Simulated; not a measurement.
# YOF (P4/nmm):H_i (+1), local modes and isotope shifts

Which modes are local to H_i in YOF (P4/nmm), and how do they shift with mass?

Program: an electronic-structure code. Level of theory: plane-wave PAW DFT, LDA; finite-displacement force constants among the atoms nearest to a defect, the others at rest. Results are calculated unless marked as measured.

**1. The starting structure**

The cell holds 97 atoms: 32 Y, 32 O, 32 F and 1 H. Its edges and angles: a = 10.665 Å, b = 10.665 Å, c = 10.711 Å, α = 90.0°, β = 90.0°, γ = 90.0°. It derives from YOF (space group P4/nmm). Nearest the centre at fractional (0.556, 0.444, 0.203): H97 at 0.20 Å, O77 at 0.87 Å, Y49 at 2.11 Å, O80 at 2.16 Å, O55 at 2.16 Å, F83 at 2.33 Å, Y75 at 2.35 Å, Y4 at 2.35 Å. The cell carries charge +1.

The cell's shortest repeat is 10.7 Å.

**2. Vibrational modes, charge +1**

Displacing only the atoms next to the defect is far cheaper than the whole cell and serves for modes that stay there; each atom costs up to six self-consistent solves.

The 8 atoms nearest to the defect's light atom are displaced in turn, the others stay at rest.

phon.qp1/input.yaml

```yaml
crystal:
  lattice:
    - [7.54145302, 7.54145302, 0.0]
    - [-7.54145302, 7.54145302, 0.0]
    - [0.0, 0.0, 10.71065542]
  atoms:
    - { symbol: "Y", position: [0.12288743611, 0.37434659008, 0.35830790067] }
    - { symbol: "Y", position: [0.37472120268, 0.12451183878, 0.35718334915] }
    - { symbol: "Y", position: [0.12215492965, 0.12234384196, 0.14363537891] }
    - { symbol: "Y", position: [0.3602476838, 0.36621857597, 0.13774350327] }
    - { symbol: O, position: [0.00041890153, -0.00055876193, 0.2524447086] }
    - { symbol: O, position: [0.24662632014, 0.2472459551, 0.25057889818] }
    - { symbol: O, position: [-0.0012900798, 0.2496916034, 0.2501817348] }
    - { symbol: O, position: [0.25011289136, -0.00090465824, 0.25013114599] }
    - { symbol: F, position: [-0.00348376225, 0.24953803527, 0.00089330899] }
    - { symbol: F, position: [0.25052380034, -0.00175902426, 0.00062432267] }
    - { symbol: F, position: [0.00055149942, -0.00071975932, 0.00159703033] }
    - { symbol: F, position: [0.24482717206, 0.24701375542, 0.00028608305] }
    - { symbol: "Y", position: [0.12371483782, 0.37441863148, 0.85605432022] }
    - { symbol: "Y", position: [0.37499407508, 0.12361998251, 0.85613117704] }
    - { symbol: "Y", position: [0.12499777433, 0.12392349362, 0.64426521263] }
    - { symbol: "Y", position: [0.37370647151, 0.37383933018, 0.64356611837] }
    - { symbol: O, position: [0.00024457858, -0.00039871853, 0.75168487581] }
    - { symbol: O, position: [0.24985038549, 0.24927799959, 0.75056553828] }
    - { symbol: O, position: [2.38255e-06, 0.24929119013, 0.75027564442] }
    - { symbol: O, position: [0.25027053284, -0.00106605113, 0.74980709675] }
    - { symbol: F, position: [0.00028572113, 0.24981234495, 0.50032437305] }
    - { symbol: F, position: [0.25073151743, -0.00104823974, 0.49975804764] }
    - { symbol: F, position: [0.00053789869, -0.00069975827, 0.5011064027] }
    - { symbol: F, position: [0.25092387109, 0.24962304628, 0.49959998301] }
    - { symbol: "Y", position: [0.12547063161, 0.87437824555, 0.35788288582] }
    - { symbol: "Y", position: [0.37237201947, 0.62747890242, 0.35751649309] }
    - { symbol: "Y", position: [0.12441528188, 0.62493816881, 0.14326350925] }
    - { symbol: "Y", position: [0.37491585328, 0.87544731308, 0.14326877784] }
    - { symbol: O, position: [-0.00084134221, 0.49982635318, 0.25052052885] }
    - { symbol: O, position: [0.25064365934, 0.74918788888, 0.25034123071] }
    - { symbol: O, position: [0.00073998095, 0.74974515119, 0.25011887351] }
    - { symbol: O, position: [0.25235072283, 0.49839773279, 0.25075508671] }
    - { symbol: F, position: [0.00164720112, 0.74930184472, 0.00061383377] }
    - { symbol: F, position: [0.24879437262, 0.49691904533, 0.00032097282] }
    - { symbol: F, position: [-1.477021e-05, 0.49926364291, 0.00080867542] }
    - { symbol: F, position: [0.25222906139, 0.7476557755, 0.00049334166] }
    - { symbol: "Y", position: [0.1259657856, 0.87387273696, 0.85653084629] }
    - { symbol: "Y", position: [0.37580860489, 0.62403322885, 0.85549582963] }
    - { symbol: "Y", position: [0.12538018826, 0.62425132503, 0.64363678517] }
    - { symbol: "Y", position: [0.37558895161, 0.87447512127, 0.64363967639] }
    - { symbol: O, position: [0.00020559974, 0.49979509806, 0.75011583381] }
    - { symbol: O, position: [0.25078344017, 0.74904698091, 0.74925943875] }
    - { symbol: O, position: [0.0008977487, 0.74957438578, 0.74980781909] }
    - { symbol: O, position: [0.24991739322, 0.49903649619, 0.75057958045] }
    - { symbol: F, position: [0.00092455558, 0.74910322285, 0.49974943041] }
    - { symbol: F, position: [0.25026516422, 0.49997732339, 0.49979893037] }
    - { symbol: F, position: [-0.00011631828, 0.49945061103, 0.49992500004] }
    - { symbol: F, position: [0.2525317132, 0.74734939549, 0.49784600606] }
    - { symbol: "Y", position: [0.63167203345, 0.36817741518, 0.36799428972] }
    - { symbol: "Y", position: [0.87612246812, 0.12371932718, 0.35834853697] }
    - { symbol: "Y", position: [0.62462212044, 0.12618351991, 0.14407539646] }
    - { symbol: "Y", position: [0.87367434947, 0.3752261874, 0.14407989639] }
    - { symbol: O, position: [0.50002110235, 0.00071744298, 0.2505397078] }
    - { symbol: O, position: [0.74980918608, 0.25003588718, 0.25398601441] }
    - { symbol: O, position: [0.49924268269, 0.25572556568, 0.25029406767] }
    - { symbol: O, position: [0.75016581023, 0.00113907267, 0.25017487307] }
    - { symbol: F, position: [0.49469607553, 0.24888322504, 0.00096537428] }
    - { symbol: F, position: [0.75028803216, 0.00334375686, 0.0008905168] }
    - { symbol: F, position: [0.50056901488, -0.00032357786, 0.00082941015] }
    - { symbol: F, position: [0.74575056512, 0.25410025899, 0.0029273892] }
    - { symbol: "Y", position: [0.62404898093, 0.37580973597, 0.85590495896] }
    - { symbol: "Y", position: [0.87495396313, 0.12488798848, 0.85733337394] }
    - { symbol: "Y", position: [0.62515618601, 0.12423659284, 0.64544759166] }
    - { symbol: "Y", position: [0.87560449729, 0.37467593892, 0.64543109323] }
    - { symbol: O, position: [0.50005505333, -0.000366343, 0.75013911505] }
    - { symbol: O, position: [0.74994871689, 0.24989470164, 0.75154985077] }
    - { symbol: O, position: [0.49966514736, 0.24977745293, 0.75055805449] }
    - { symbol: O, position: [0.75055158509, -0.00016458132, 0.75027173055] }
    - { symbol: F, position: [0.50202944625, 0.24871828075, 0.50086915839] }
    - { symbol: F, position: [0.75002416851, -0.00044475866, 0.50031648445] }
    - { symbol: F, position: [0.50038385766, 1.234599e-05, 0.49994605487] }
    - { symbol: F, position: [0.75088695367, 0.24894899216, 0.50220462553] }
    - { symbol: "Y", position: [0.62550048149, 0.87697727296, 0.35830992641] }
    - { symbol: "Y", position: [0.87535708391, 0.62511942747, 0.35718481959] }
    - { symbol: "Y", position: [0.6336513227, 0.63961710257, 0.13776540571] }
    - { symbol: "Y", position: [0.87751104565, 0.87769407196, 0.1436340776] }
    - { symbol: O, position: [0.50333058754, 0.49654625545, 0.23637779406] }
    - { symbol: O, position: [0.7525965327, 0.75322900038, 0.25059089378] }
    - { symbol: O, position: [0.50144723039, 0.74752294461, 0.25075316519] }
    - { symbol: O, position: [0.74415916136, 0.50061195283, 0.25029514228] }
    - { symbol: F, position: [0.50296238897, 0.75087666514, 0.00030490212] }
    - { symbol: F, position: [0.75075990021, 0.50514751472, 0.00093545817] }
    - { symbol: F, position: [0.50153716787, 0.49807073628, -0.00117227565] }
    - { symbol: F, position: [0.75287381842, 0.75501706138, 0.00029562365] }
    - { symbol: "Y", position: [0.62541926565, 0.87611095902, 0.85605581654] }
    - { symbol: "Y", position: [0.8762222797, 0.62484002651, 0.85611690121] }
    - { symbol: "Y", position: [0.62599669537, 0.62613531078, 0.64355177245] }
    - { symbol: "Y", position: [0.87591188301, 0.87483741479, 0.64426292594] }
    - { symbol: O, position: [0.49988089648, 0.49996114207, 0.7460390383] }
    - { symbol: O, position: [0.75055419403, 0.74998786298, 0.75055580336] }
    - { symbol: O, position: [0.50079249383, 0.74991785805, 0.75057915009] }
    - { symbol: O, position: [0.75005878364, 0.50016568727, 0.75054240798] }
    - { symbol: F, position: [0.49990319498, 0.74963375951, 0.49980067529] }
    - { symbol: F, position: [0.75118908222, 0.49781041661, 0.50086408088] }
    - { symbol: F, position: [0.50041309215, 0.49950116676, 0.49064954435] }
    - { symbol: F, position: [0.75025543608, 0.74891370071, 0.49960337022] }
    - { symbol: H, position: [0.55664777478, 0.44319928462, 0.18383348635] }
  host:
    repeats: [2, 2, 2]
    atoms:
      - { symbol: "Y", position: [0.25, 0.75, 0.71316734] }
      - { symbol: "Y", position: [0.75, 0.25, 0.71316734] }
      # ... 10 more atoms of the perfect host
total_charge: 1
basis:
  ecutwfc: 420
  xc_grid: 2
hamiltonian:
  xc: lda
kpoints:
  mp_grid: { grid: [1, 1, 1] }
scf:
  occupations: { method: fermi_dirac, width: 0.01 }
  max_iter: 100
output: {}
checkpoint:
  read: "../qp1.relax_smeared.run"
  write: "../phon.qp1.run"
  compress: false
  write_wavefunctions: false
  write_every: 100000
phonons:
  supercell: [1, 1, 1]
  displaced_sites: [3, 48, 54, 74, 76, 79, 82, 96]
```

Command:

```sh
> dft run input.yaml --threads 4 --pin off --max-ram 7536MiB --backend cpu --events-out ev --progress --plain --runs-dir out
```

Numbers of over 12 decimals in the logs are rounded to 6 here.

The program printed:

```text
[... repeated set-up lines and file paths are left out, and long positions are rounded to six places ...]
Engine: dft, x86_64-unknown-linux-gnu
Pseudopotentials: kind: paw
Pseudopotential: Y, paw, valence charge 11, recommended cutoff 420 eV (normal), Y.paw
Pseudopotential: O, paw, valence charge 6, recommended cutoff 420 eV (normal), O.paw
Pseudopotential: F, paw, valence charge 7, recommended cutoff 420 eV (normal), F.paw
Pseudopotential: H, paw, valence charge 1, recommended cutoff 420 eV (normal), H.paw
Functional definition: SPW92
  exchange = slater_x
  correlation = pw_c
Crystal: 97 atoms, lattice volume = 1218.305 Å³
Basis set: ecut = 420 eV, 23799 PW (Γ), exchange–correlation on 144×144×144 points (8 copies of the dense FFT grid, shifted against one another)
Bands: 481, of which v1, the nominal top of the filled ones, is band 384 counted from 1 (383 counted from 0)
Symmetry: 1 space group operations
k-points: 1
Non-local potential: Y, projectors of the file, l = 0: 3, l = 1: 2, l = 2: 2, l = 3: 1
Non-local potential: O, projectors of the file, l = 0: 2, l = 1: 2, l = 2: 1
Non-local potential: F, projectors of the file, l = 0: 2, l = 1: 2, l = 2: 1
Non-local potential: H, projectors of the file, l = 0: 2, l = 1: 1
PAW form: soft (Blöchl's): semilocal exchange-correlation on the pseudo side does not see the compensation charge
PAW frozen core: Y, regenerated for the run's functional, and the local potential with it (the file was generated under x = pbe(κ = 0.804, μ = 0.219515), c = pbe(β = 0.066725))
PAW frozen core: O, regenerated for the run's functional, and the local potential with it (the file was generated under x = pbe(κ = 0.804, μ = 0.219515), c = pbe(β = 0.066725))
PAW frozen core: F, regenerated for the run's functional, and the local potential with it (the file was generated under x = pbe(κ = 0.804, μ = 0.219515), c = pbe(β = 0.066725))
PAW one-centre angular grid: Y, 590 points (default); XC on 64 Gauss nodes
PAW one-centre angular grid: O, 110 points (default); XC on 64 Gauss nodes
PAW one-centre angular grid: F, 110 points (default); XC on 64 Gauss nodes
PAW one-centre angular grid: H, 110 points (default); XC on 64 Gauss nodes
Initial density: read from a saved state, or passed on in memory by an earlier SCF of this step, an earlier step, the calling program or the single point that the run made first
Initial wavefunctions: those read from a saved state, or passed on in memory by an earlier step or the calling program
Functional: x = slater, c = lda
iter 1 solved again at ethr=1.23e-11 eV; its pass at ethr=3.10e-3 eV (dr2=9.42e-8 eV) is discarded
SCF iter   1: F=—  HF=-163264.850738 eV  |F-HF|=—  |Δ(HF+E_count)|=         —  Δρ=4.01e-6  dr2=9.39e-8  ethr=1.23e-11  ⟨swp⟩=2.0  Hψ=1342  notcnv=0
preconditioner: auto → Resta (q_TF=auto, 2.526 Å⁻¹)  ε∞=3.7  [insulator: Δε(μ)=4.794 eV  Ē_g=17.038 eV  σ=0.010 eV  W_gap=1.00  n_scr=340 (ndim 8)  ℏωp=28.2 eV  f_vac=0.054  D(μ)=0.00/eV (n_scr^D=0)  ε∞_Penn≈3.7]
SCF iter   2: F=—  HF=-163264.850738 eV  |F-HF|=—  |Δ(HF+E_count)|=   7.63e-9  Δρ=2.01e-6  dr2=2.57e-8  ethr=1.22e-11  ⟨swp⟩=2.0  Hψ=704  notcnv=0
SCF iter   3: F=—  HF=-163264.850738 eV  |F-HF|=—  |Δ(HF+E_count)|=   1.11e-9  Δρ=9.93e-7  dr2=8.16e-9  ethr=3.35e-12  ⟨swp⟩=2.0  Hψ=697  notcnv=0
SCF iter   4: F=—  HF=-163264.850738 eV  |F-HF|=—  |Δ(HF+E_count)|=  7.57e-10  Δρ=1.62e-7  dr2=2.59e-10  ethr=1.06e-12  ⟨swp⟩=2.0  Hψ=703  notcnv=0
SCF iter   5: F=—  HF=-163264.850738 eV  |F-HF|=—  |Δ(HF+E_count)|=  1.75e-10  Δρ=1.60e-7  dr2=2.40e-10  ethr=1.00e-12  ⟨swp⟩=5.0  Hψ=1457  notcnv=0
SCF iter   6: F=-163264.850738 eV  HF=-163264.850738 eV  |F-HF|=0.00e0  |Δ(HF+E_count)|=  5.82e-11  Δρ=1.87e-8  dr2=4.29e-12  ethr=1.00e-12  ⟨swp⟩=3.0  Hψ=1401  notcnv=0
SCF 1 converged in 6 iterations: F = -163264.850738 eV  dr2 = 4.29e-12
[...]
SCF 9 converged in 5 iterations: F = -163264.850700 eV  dr2 = 6.79e-13
[...]
SCF 10 converged in 9 iterations: F = -163264.850696 eV  dr2 = 7.77e-13
[...]
SCF 11 converged in 5 iterations: F = -163264.850702 eV  dr2 = 7.91e-13
[...]
SCF 12 converged in 8 iterations: F = -163264.850709 eV  dr2 = 5.20e-12
[...]
SCF 13 converged in 4 iterations: F = -163264.850706 eV  dr2 = 3.61e-12
[...]
SCF 14 converged in 9 iterations: F = -163264.850730 eV  dr2 = 1.81e-13
[...]
SCF 45 converged in 5 iterations: F = -163264.850699 eV  dr2 = 6.67e-13
[...]
SCF 46 converged in 9 iterations: F = -163264.850700 eV  dr2 = 7.86e-13
[...]
SCF 47 converged in 5 iterations: F = -163264.850698 eV  dr2 = 7.72e-13
[...]
SCF 48 converged in 8 iterations: F = -163264.850709 eV  dr2 = 5.14e-12
[...]
SCF 49 converged in 4 iterations: F = -163264.850706 eV  dr2 = 3.73e-12
SCF converged after 6 iterations
Free energy (F): -163264.850738 eV
Harris-Foulkes:  -163264.850738 eV  (|F-HF|=0.00e0)
Internal energy: -163264.850738 eV  (E = F + TS)
E sigma→0 (E₀):  -163264.850738 eV
Fermi energy:    11.096851 eV
--- Per-component energies (eV) ---
  E_band       = -3184.382740
  E_kinetic    = 22078.120875
  E_local      = -43372.990954  (includes V_loc(G=0)·N_el)
  E_nonlocal   = 5741.304203
  E_hartree    = 15104.907045
  E_xc         = -10406.987210
  E_vxc        = -12694.171364  (∫ρ·V_xc dr)
  E_paw        = -97900.339945  (= ΣΔE_a)
  E_vpaw       = -5146.605421  (= ΣTr[D̂ρ^β])
  E_aug_tail   = 0.145890  (compensation charges beyond the density's cutoff)
  E_ewald      = -54526.282932
  E_core_change = 17.272288  (= ΣΔE_core)
  E_smearing   = -0.000000  (= −TS)
  E_closure    = 0.000000  (closes the sum)
  E_deformation_potential = 18.930411  (in the stress; not in F)
  Σ components = -163264.850738   (vs F -163264.850738, Δ=0.00e0)
--- Forces (eV/Å), atoms counted from 1 ---
  atom   1  Y      0.00056660    -0.00065377     0.00066600
  atom   2  Y     -0.00031988     0.00107794     0.00083031
  [... 1 atom left out ...]
  atom   4  Y      0.00084679    -0.00115438    -0.00106914
  [... 44 atoms left out ...]
  atom  49  Y     -0.00278745     0.00098805    -0.00132249
  [... 4 atoms left out ...]
  atom  54  O      0.00125644    -0.00004825    -0.00215857
  atom  55  O     -0.00091461    -0.00101229     0.00052462
  [... 19 atoms left out ...]
  atom  75  Y      0.00140149    -0.00006564    -0.00062188
  [... 1 atom left out ...]
  atom  77  O     -0.00109195     0.00003594     0.00809423
  [... 2 atoms left out ...]
  atom  80  O     -0.00084201     0.00021973     0.00052220
  [... 1 atom left out ...]
  atom  82  F      0.00030514     0.00118750    -0.00004351
  atom  83  F      0.00195929     0.00081323     0.00006042
  [... 13 atoms left out ...]
  atom  97  H      0.00199429     0.00005369    -0.00572315
  max |Σ_I F_I| component: 5.59e-7 eV/Å
--- Band table (eV) ---
  k-point 0: bands = ["-31.2110", "-31.2025", "-31.0660", "-31.0621", [... 473 left out ...] "16.8544", "16.8825", "16.8835", "16.9144"]
--- Phonons: 48 displaced members + reference (amplitude 0.0025 Å, Σ member SCF iterations 313) ---
  symmetry images taken by strict's conditions (phonons.symmetry_images: auto; settled by no image being taken that strict refuses)
  force constants formed among 8 of 97 sites (Y 3, Y 48, O 54, Y 74, O 76, O 79, F 82, H 96); the other 89 at rest. The modes move the named sites alone.
  the frequencies, the zero-point energy and the sums are of the block with the acoustic sum rule laid on its rows. Row sums over every site: 3.5e-4 eV/Å² at the most
  transpose residual: 4.2e-4 eV/Å²
  largest component of a force at the reference: 8.1e-3 eV/Å on a named site, 2.2e-3 eV/Å on a site at rest
  frequencies among the named sites at Γ of the cell (cm⁻¹): 156.67 166.53 177.80 191.57 195.81 205.21 206.10 217.16 235.22 237.08 253.39 261.31 321.56 356.62 376.90 400.78 431.93 460.81 489.68 511.92 518.22 869.96 875.16 3482.43
  unstable modes among the named sites: 0
  frequencies as built, with no sum rule (cm⁻¹): 156.66 166.53 177.80 191.57 195.81 205.20 206.11 217.16 235.22 237.08 253.39 261.31 321.56 356.62 376.90 400.77 431.93 460.80 489.68 511.92 518.22 869.96 875.13 3482.43
  zero-point energy: 0.719097 eV/cell   skipped modes (ω ≤ 0): 0
  not written: the harmonic force-constant file, the file of eigenvectors (these modes' are written with the force constants), the density of states and the dispersion, which are of every site
```

Wall time 6.2 min (4 threads of AMD EPYC 9R14 (Zen 4), shared host); peak memory 1.9 GiB.

Reading the cycles: dr2 is the Hartree energy of the density residual (eV), the measure of convergence; HF is the Harris–Foulkes estimate of the energy, which meets the free energy F at convergence.

Frequencies (cm⁻¹): 157, 167, 178, 192, 196, 205, 206, 217, 235, 237, 253, 261, 322, 357, 377, 401, 432, 461, 490, 512, 518, 870, 875, 3482.

The highest modes, neighbours within 0.3 cm⁻¹ together, with the atoms that hold the largest share of the mass-weighted motion:

```tsv
mode (cm⁻¹)	modes	mostly on	share
3482	1	H97	0.94
875	1	H97	0.97
870	1	H97	0.96
518	1	3 O atoms	0.98
512	1	3 O atoms	0.97
490	1	2 O atoms	0.96
461	1	2 O atoms	0.95
432	1	3 O atoms	0.91
401	1	2 O atoms	0.95
377	1	3 O atoms	0.62
357	1	3 O atoms	0.89
322	1	3 O atoms	0.85
```

Displacements in the mode at 3482 cm⁻¹, the longest set to 1:

```tsv
atom	x	y	z
H97	0.82	0.00	-0.58
O77	-0.05	0.00	0.04
```

The same force constants with one atom's mass changed (harmonic; one of equivalent atoms and modes; a selection: the three modes with most weight on each atom were tried, and rows pass where the shift fits the atom's share). 0.113 u is the muon, whose zero-point motion makes the harmonic value poor.

```tsv
atom	mass (u)	new mass (u)	mode (cm⁻¹)	with the new mass (cm⁻¹)	old over new
H97	1.008	0.113	3482	10103	0.345
H97	1.008	0.113	875	2573	0.340
H97	1.008	0.113	870	2550	0.341
H97	1.008	2.014	3482	2537	1.372
H97	1.008	2.014	875	632	1.385
H97	1.008	2.014	870	630	1.380
H97	1.008	3.016	3482	2133	1.633
H97	1.008	3.016	875	538	1.625
H97	1.008	3.016	870	542	1.606
O55	15.999	17.999	490	478	1.025
O55	15.999	17.999	401	389	1.030
O77	15.999	17.999	377	367	1.027
O77	15.999	17.999	357	346	1.032
O77	15.999	17.999	322	309	1.039
```

**3. Results**

| Property | Result |
| --- | --- |
| atoms displaced | 8 |
| highest modes | 3482, 875, 870, 518 cm⁻¹ |
| highest mode lies on | H97, share 0.94 |

In words: The highest mode among the displaced atoms lies at 3482 cm⁻¹, with a share of 0.94 on H97. More than 3 % above the host's highest zone-centre mode (618 cm⁻¹, from a linear-response run of the host's unit cell, which may be at another functional or a lower cutoff, so it is good to some per cent) lie 3482 cm⁻¹ (H97), 875 cm⁻¹ (H97), 870 cm⁻¹ (H97). A mode above the host's spectrum can't spread into the crystal, and holding atoms can only lower the highest mode, so that one is local unless the host has higher modes off the zone centre. In the relaxed cell the nearest neighbours of H97 are O77 at 0.98 Å, F83 at 2.15 Å and O55 at 2.21 Å. Deuterium moves the 3482 cm⁻¹ mode to 2537 cm⁻¹, a ratio of 1.372 against √2 = 1.414 for a hydrogen on a fixed wall. These values are harmonic: anharmonicity lowers a free stretch of hydrogen by some per cent, and for hydrogen in a short hydrogen bond or a bridge it is much larger. Limits: harmonic modes at zero temperature, the far atoms held, one cell of 97 atoms sampled at the zone centre, and LDA's own bond lengths, which move frequencies by a few per cent.

[Logs are printed without paths, hosts, clocks, repeated set-up lines and the standing remarks that a program may print on its own settings, such as how far it seeks lower states.]

[Hosts, paths, dates, database ids (printed as entryN), source tags and the programs' standing remarks are cut or masked in the printed files.]

[For some hosts the program warned that the k-mesh of the response run may be too coarse for force constants and the static dielectric constant; such warnings are not shown here.]
